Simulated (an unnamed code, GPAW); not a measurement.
**Optical response of MnAuF3 (model structure)**

Aim: the dielectric function of MnAuF3 (model structure), and the optical constants that follow from it. The structure is a model built here, which may or may not match a known phase. It was built so: All Ag replaced by Au and Zn replaced by Mn in the Pm-3m structure of ZnAgF3. The cell is first relaxed with the unnamed code.

Main program and level: GPAW 26.7.0; DFT, revPBE, plane-wave PAW (GPAW data sets), scalar-relativistic, RPA, optical limit.

Most raw output is cut from this account.

## 1. The structure

It takes space group Pm-3m (No. 221, cubic). Conventional cell: a = 3.954 Å, b = 3.954 Å, c = 3.954 Å, α = 90.00°, β = 90.00°, γ = 90.00°. Nearest to Au lie 12 F at 2.80 Å. Nearest to Mn lie 6 F at 1.98 Å. F has 2 Mn at 1.98 Å nearest. All Ag replaced by Au and Zn replaced by Mn in the Pm-3m structure of ZnAgF3. Farther neighbours and most contacts between anions are not listed.

## 2. Relaxation

The structure was built or cut out here, so it is relaxed before any spectrum is computed.

This step: DFT, revPBE, plane-wave PAW, default files, scalar-relativistic, relaxation (unnamed code).

input.yaml reads:

```yaml
crystal:
  lattice:
    - [3.95394521, 0.0, 0.0]
    - [0.0, 3.95394521, 0.0]
    - [0.0, 0.0, 3.95394521]
  atoms:
    - { symbol: Au, position: [0.0, 0.0, 0.0] }
    - { symbol: Mn, position: [0.5, 0.5, 0.5], spin: 4.0 }
    - { symbol: F, position: [0.5, 0.0, 0.5] }
    - { symbol: F, position: [0.0, 0.5, 0.5] }
    - { symbol: F, position: [0.5, 0.5, 0.0] }
magnetization:
  spin_polarized: true
kpoints:
  mp_grid: { grid: [6, 6, 6] }
scf:
  occupations: { method: fermi_dirac, width: 0.05 }
hamiltonian:
  xc: revpbe
output:
  forces: true
  stress: true
relax:
  f_tol: 0.02
  max_steps: 50
  cell: {}
```

Started as:

```sh
$ dft run input.yaml --threads 1 --pin off --max-ram 4096MiB --backend cpu --events-out ev --progress --plain --runs-dir out
```

Elapsed: 44 s, on 1 thread of Arm Neoverse V2, shared host; peak memory 0.41 GiB.

Relaxation path:

```
step  energy less that of the first step (eV)  largest force component (eV/Å)  pressure (GPa)  volume (Å³)
   1                                   0.0000                          0.0000           18.27        61.81
   2                                  -0.4350                          0.0000            5.28        68.27
   3                                  -0.4815                          0.0000            0.75        71.30
   4                                  -0.4812                          0.0000            0.03        71.83
  5*                                  -0.5655                          0.0000            1.99        71.83
   6                                  -0.5719                          0.0000            0.49        73.31
   7                                  -0.5707                          0.0000            0.00        73.84
  8*                                  -0.5780                          0.0000            0.03        73.84
```

Relaxation steps marked * repeat the geometry before them on a plane-wave basis chosen anew for their cell, so energy and pressure can jump there.

Forces are held to the 48 operations that the run works with; a distortion that breaks them can't arise in this run.

```
conventional cell, symmetrised  before  after   change
                         a (Å)   3.954  4.195   +6.1 %
                         b (Å)   3.954  4.195   +6.1 %
                         c (Å)   3.954  4.195   +6.1 %
              volume (Å³/atom)   12.36  14.77  +19.4 %
```

The relaxed structure:

```xyz
5
Lattice="4.1952 0.0000 0.0000 0.0000 4.1952 0.0000 0.0000 0.0000 4.1952" Properties=species:S:1:pos:R:3 pbc="T T T"
Au    0.0000    0.0000    0.0000
Mn    2.0976    2.0976    2.0976
F     2.0976    0.0000    2.0976
F     0.0000    2.0976    2.0976
F     2.0976    2.0976    0.0000
```

The relaxation ends with a pressure of 0.03 GPa.

## 3. Ground state

The self-consistent density comes first; it also tells whether there is a gap, which decides the occupations and the need for a Drude term.

This step: DFT, revPBE, plane-wave PAW (GPAW data sets), scalar-relativistic, ground state (GPAW 26.7.0).

gs.py reads:

```python
from ase import Atoms
from ase.dft.bandgap import bandgap
from gpaw import GPAW, PW, FermiDirac

atoms = Atoms(['Au', 'Mn', 'F', 'F', 'F'],
              cell=[[4.195218185400, 0.000000000000, 0.000000000000],
                    [0.000000000000, 4.195218185400, 0.000000000000],
                    [0.000000000000, 0.000000000000, 4.195218185400]],
              scaled_positions=[[1.000000000000, 1.000000000000, 0.000000000000],
                                [0.500000000000, 0.500000000000, 0.500000000000],
                                [0.500000000000, 0.000000000000, 0.500000000000],
                                [1.000000000000, 0.500000000000, 0.500000000000],
                                [0.500000000000, 0.500000000000, 0.000000000000]],
              pbc=[True, True, True])
atoms.set_initial_magnetic_moments([0.0, 4.0, 0.0, 0.0, 0.0])
atoms.calc = GPAW(mode=PW(400), xc='revPBE', kpts={'size': (5, 5, 5), 'gamma': True},
                  occupations=FermiDirac(0.05), maxiter=150, txt='gs.txt')
print('energy (eV)', atoms.get_potential_energy())
print('Fermi level (eV)', atoms.calc.get_fermi_level())
print('valence electrons', atoms.calc.get_number_of_electrons())
print('gap (eV)', bandgap(atoms.calc, output=None)[0])
print('direct gap (eV)', bandgap(atoms.calc, direct=True, output=None)[0])
print('moments', atoms.get_magnetic_moments().round(3).tolist())
atoms.calc.write('gs.gpw')
```

Started as:

```sh
$ OMP_NUM_THREADS=1 python gs.py
```

Numbers from this step:

* energy: -20.71 eV
* Fermi energy: 3.758 eV
* electrons: 47
* site moments: 0.009, 4.274, 0.041, 0.041, 0.041 μB

There are states at the Fermi level within the smearing, so the occupations stay smeared and the carriers get a Drude term.

## 4. Bands for the response

At the fixed density, many empty bands are solved on the mesh of the response, since the spectrum sums over them.

This step: DFT, revPBE, plane-wave PAW (GPAW data sets), scalar-relativistic, bands at fixed density (GPAW 26.7.0).

nscf.py reads:

```python
from ase.dft.bandgap import bandgap
from gpaw import GPAW, FermiDirac

calc = GPAW('gs.gpw').fixed_density(kpts={'size': (8, 8, 8), 'gamma': True}, nbands=56, convergence={'bands': 50},
                                    occupations=FermiDirac(0.05), txt='nscf.txt')
print('gap (eV)', bandgap(calc, output=None)[0])
print('direct gap (eV)', bandgap(calc, direct=True, output=None)[0])
print('top band over the Fermi level (eV)', min(calc.get_eigenvalues(kpt=k)[49] for k in range(len(calc.get_ibz_k_points()))) - calc.get_fermi_level())
calc.write('full.gpw', mode='all')
```

Started as:

```sh
$ OMP_NUM_THREADS=1 python nscf.py
```

## 5. Dielectric function, RPA

Transitions between filled and empty bands, summed over the zone, give the optical response, so mesh, band count and broadening shape it.

The induced potential is part of this response.

This step: DFT, revPBE, plane-wave PAW (GPAW data sets), scalar-relativistic, RPA, optical limit (GPAW 26.7.0).

df.py reads:

```python
from gpaw.response.df import DielectricFunction

df = DielectricFunction('full.gpw', frequencies={'type': 'nonlinear', 'domega0': 0.03, 'omega2': 8},
                        ecut=30,
                        eta=0.1,
                        nbands=50,
                        rate=0.03,
                        txt='df.txt')
for direction in ['x']:
    df.get_dielectric_function(xc='RPA', direction=direction, filename=f'df_{direction}.csv')
```

Started as:

```sh
$ OMP_NUM_THREADS=1 python df.py
```

This step gave:

```
centre of weight of the strongest loss peak in the window : 1.392 eV
```

Some rows of df_x.csv (energy; Re and Im without local fields; Re and Im with them):

```text
0.000000, 6107.758152, -0.000000, 6107.683824, -0.000000
0.555532, -14.348795, 2.974926, -14.423215, 2.974908
1.143969, -1.136333, 1.008821, -1.210395, 1.010604
1.768324, 1.686258, 0.369666, 1.605617, 0.369067
2.431988, 2.495389, 1.327681, 2.427400, 1.330918
3.138794, 1.652324, 0.491319, 1.541444, 0.507533
3.893091, 2.975261, 0.441831, 2.864460, 0.426110
4.699832, 3.585785, 1.198757, 3.497841, 1.227485
5.564682, 3.180771, 1.664484, 2.945304, 1.698390
6.494155, 2.478480, 3.270124, 2.063870, 3.144504
7.495775, 1.558734, 2.012953, 1.462838, 1.466787
8.578281, 1.170424, 2.487741, 1.486579, 2.012606
9.751884, 1.439925, 2.171308, 1.568227, 1.783539
11.028587, -0.082042, 1.178502, 0.372635, 2.158548
12.422601, 0.773272, 0.685541, 0.621805, 0.679741
13.950874, 1.041713, 1.092952, 1.033747, 1.065263
15.633783, 0.899897, 0.960497, 0.977591, 0.844846
17.496047, 1.038473, 0.868671, 1.068748, 0.850584
19.567954, 0.911955, 0.892013, 0.969384, 0.840283
```

Sum at mesh points, not converged in k. The Im ε, E ∥ x by photon energy; read off at these points:

photon energy (eV), Im ε, E ∥ x and a bar:
```
     0.50        3.6 ##############################
     1.00        1.1 ########
     1.50        0.5 ###
     2.00        0.8 ######
     2.50        1.5 ###########
     2.82        1.6 ############
     3.00        1.0 #######
     3.50        0.2 
     4.00        0.5 ###
     4.50        0.7 ####
     5.00        1.4 ##########
     5.50        1.7 #############
     6.00        2.0 ###############
     6.28        3.6 #############################
     6.50        3.1 ##########################
     7.00        2.1 #################
     7.50        1.5 ###########
     8.00        1.7 #############
     8.33        2.2 ##################
     8.50        2.0 ###############
     9.00        1.6 #############
     9.50        1.5 ############
    10.00        1.8 ##############
    10.50        2.1 ################
    10.81        2.3 ##################
    11.00        2.2 #################
    11.50        1.1 ########
    11.87        1.3 ##########
    12.00        1.1 ########
    12.50        0.7 ####
    13.00        0.7 #####
    13.50        0.9 ######
    14.00        1.1 ########
    14.50        1.0 #######
    15.00        0.8 #####
    15.50        0.8 #####
    16.00        0.6 ####
    16.50        0.7 #####
    17.00        0.7 #####
    17.50        0.9 ######
    18.00        0.8 ######
    18.50        0.9 ######
    19.00        0.9 ######
    19.50        0.8 ######
```

Values under 1 per cm are given as 1; sum at mesh points, not converged in k. The absorption coefficient, E ∥ x by photon energy:

photon energy (eV), log10 absorption coefficient, E ∥ x (1/cm) and a bar from the least value:
```
      0.5        5.3 ##################
      1.0        5.2 ###############
      1.5        4.7 ######
      2.0        4.7 #######
      2.5        5.1 #############
      3.0        5.1 ##############
      3.5        4.3 
      4.0        4.8 ########
      4.5        4.9 ##########
      5.0        5.3 #################
      5.5        5.4 ####################
      6.0        5.5 ####################
      6.5        5.8 ##########################
      7.0        5.7 #########################
      7.5        5.6 #######################
      8.0        5.6 #######################
      8.5        5.8 ##########################
      9.0        5.8 ##########################
      9.5        5.7 #########################
     10.0        5.8 ###########################
     10.5        5.9 ############################
     11.0        6.0 ##############################
     11.5        5.9 ###########################
     12.0        5.9 ############################
     12.5        5.7 ########################
     13.0        5.7 ########################
     13.5        5.7 #########################
     14.0        5.8 ###########################
     14.5        5.8 ##########################
     15.0        5.8 ##########################
     15.5        5.8 #########################
     16.0        5.7 #########################
     16.5        5.8 #########################
     17.0        5.8 #########################
     17.5        5.8 ###########################
     18.0        5.8 ###########################
     18.5        5.9 ############################
     19.0        5.9 ############################
     19.5        5.9 ############################
```

The reflectivity at normal incidence, E ∥ x has structure finer than the step of the table below, so its rows give means over 0.5 eV, whole bins alone (the curve runs from 0.305 to 19.9 eV). Peaks (eV: height): 2.55: 8.18, 6.28: 18.3, 8.33: 12.0, 11.18: 19.9, 11.94: 11.5, 14.77: 5.82.

Sum at mesh points, not converged in k. The reflectivity at normal incidence, E ∥ x by photon energy; means over each step:

photon energy (eV), reflectivity at normal incidence, E ∥ x (%) and a bar:
```
      1.0       65.3 ##############################
      1.5       10.3 ####
      2.0        4.8 #
      2.5        7.7 ##
      3.0        4.7 #
      3.5        4.2 #
      4.0        7.0 ##
      4.5        9.5 ###
      5.0       10.8 ####
      5.5       10.7 ####
      6.0       13.5 #####
      6.5       17.2 #######
      7.0       12.2 #####
      7.5        7.9 ###
      8.0        9.0 ###
      8.5       11.0 ####
      9.0        9.1 ###
      9.5        7.9 ###
     10.0        9.8 ###
     10.5       12.0 ####
     11.0       17.1 #######
     11.5       11.3 ####
     12.0        9.9 ####
     12.5        4.1 #
     13.0        2.8 
     13.5        3.7 #
     14.0        4.9 #
     14.5        5.0 #
     15.0        4.3 #
     15.5        3.2 
     16.0        2.9 
     16.5        2.6 
     17.0        2.8 
     17.5        3.4 
     18.0        3.4 
     18.5        3.9 #
     19.0        4.1 #
     19.5        3.7 #
```

The loss function −Im 1/ε at q → 0, E ∥ x has structure finer than the step of the table below, so its rows give means over 0.5 eV, whole bins alone (the curve runs from 0.305 to 19.9 eV). Peaks (eV: height): 1.42: 1.62, 2.98: 0.370, 11.48: 0.856, 12.18: 0.995, 14.96: 0.695.

Sum at mesh points, not converged in k. The loss function −Im 1/ε at q → 0, E ∥ x by energy loss; means over each step:

```
energy loss (eV)  loss function −Im 1/ε at q → 0, E ∥ x
             1.0                                  0.243
             1.5                                  0.815
             2.0                                  0.145
             2.5                                  0.195
             3.0                                  0.268
             3.5                                 0.0435
             4.0                                 0.0512
             4.5                                 0.0623
             5.0                                  0.110
             5.5                                  0.141
             6.0                                  0.125
             6.5                                  0.226
             7.0                                  0.352
             7.5                                  0.340
             8.0                                  0.250
             8.5                                  0.321
             9.0                                  0.398
             9.5                                  0.333
            10.0                                  0.332
            10.5                                  0.360
            11.0                                  0.468
            11.5                                  0.771
            12.0                                  0.818
            12.5                                  0.741
            13.0                                  0.491
            13.5                                  0.428
            14.0                                  0.503
            14.5                                  0.560
            15.0                                  0.644
            15.5                                  0.502
            16.0                                  0.542
            16.5                                  0.431
            17.0                                  0.421
            17.5                                  0.447
            18.0                                  0.458
            18.5                                  0.478
            19.0                                  0.505
            19.5                                  0.508
```

Sum at mesh points, not converged in k. Im ε, E ∥ x against photon energy; read off at these points:

```
photon energy (eV)  without local fields  with local fields
              0.50                  3.65               3.65
              1.00                  1.11               1.11
              1.50                 0.473              0.476
              2.00                 0.844              0.839
              2.50                  1.45               1.45
              2.82                  1.53               1.56
              3.00                 0.959              0.989
              3.50                 0.177              0.178
              4.00                 0.496              0.479
              4.50                 0.664              0.671
              5.00                  1.32               1.37
              5.50                  1.67               1.72
              6.00                  1.87               1.95
              6.28                  3.61               3.58
              6.50                  3.27               3.15
              7.00                  2.64               2.13
              7.50                  2.01               1.47
              8.00                  2.13               1.72
              8.33                  2.68               2.23
              8.50                  2.46               1.95
              9.00                  1.73               1.64
              9.50                  1.77               1.52
             10.00                  2.43               1.84
             10.10                  2.51               1.93
             10.50                  2.21               2.07
             10.81                  1.73               2.29
             11.00                  1.25               2.16
             11.50                 0.837               1.05
             11.87                  1.13               1.32
             12.00                 0.937               1.13
             12.50                 0.679              0.654
             13.00                 0.747              0.721
             13.50                 0.959              0.914
             14.00                  1.09               1.06
             14.50                 0.982              0.958
             15.00                 0.847              0.778
             15.50                 0.898              0.771
             16.00                 0.638              0.633
             16.50                 0.776              0.740
             17.00                 0.797              0.750
             17.50                 0.868              0.850
             18.00                 0.871              0.817
             18.50                 0.978              0.909
             19.00                 0.992              0.917
             19.50                 0.897              0.846
```

Optical constants at common wavelengths, from n + ik = √ε:

```
wavelength (nm)     n      k  R (%)     1/α
           1550  0.28  2.387   84.8   52 nm
            532  1.59  0.351    7.0  120 nm
            450  1.48  0.515    7.8   69 nm
            405  1.21  0.303    2.8  106 nm
            308  1.70  0.141    7.0  174 nm
            248  1.87  0.366   10.7   54 nm
            193  1.74  0.928   16.8   17 nm
```

A polished face would reflect 6 % of daylight and look faintly blue, dark (CIE x = 0.281, y = 0.315 under D65).

## 6. Results

```
centre of weight of the strongest loss peak in the window, first axis : 1.39 eV
```

In words: At this level (revPBE, RPA) MnAuF3 is a metal. The mesh is too coarse to trust the carriers' weight, the reflectivity or the colour to better than tens of per cent. The cell grew by 19.4 % in volume. A polished face would reflect 6 % of daylight and look faintly blue, dark (CIE x = 0.281, y = 0.315 under D65). The carriers' damping of 0.03 eV is typed, not computed; it shapes the response at the lowest energies. Spin-orbit coupling is left out although heavy atoms are present. The magnetic state comes from one start and need not be the lowest. The cell grew by 19 % in the relaxation, which can come from the guessed start or, where layers or molecules are weakly bound, from the missing dispersion term; a larger cell lowers ε. In this version of GPAW the matrix elements of the optical limit are incomplete, which can lower ε − 1 by up to a tenth where first-row anions or d states rule, and shift it by more in d metals. GPAW's carrier term has the form −ωp²/(ω + i·rate)², which damps like twice the rate and fails at low energy, so the curves leave the lowest energies out. The sum runs over mesh points 0.19 Å⁻¹ apart with no interpolation, so peaks are partly noise of the mesh, and the Drude plasma energy, a sum over the Fermi surface, isn't converged.

[Machine, clock and banner lines and Python warnings are left out of the logs.]

[Logs are printed without paths, hosts, clocks, repeated set-up lines and the standing remarks that a program may print on its own settings, such as how far it seeks lower states.]

[Hosts, paths, dates, database ids (printed as entryN), source tags and the programs' standing remarks are cut or masked in the printed files.]
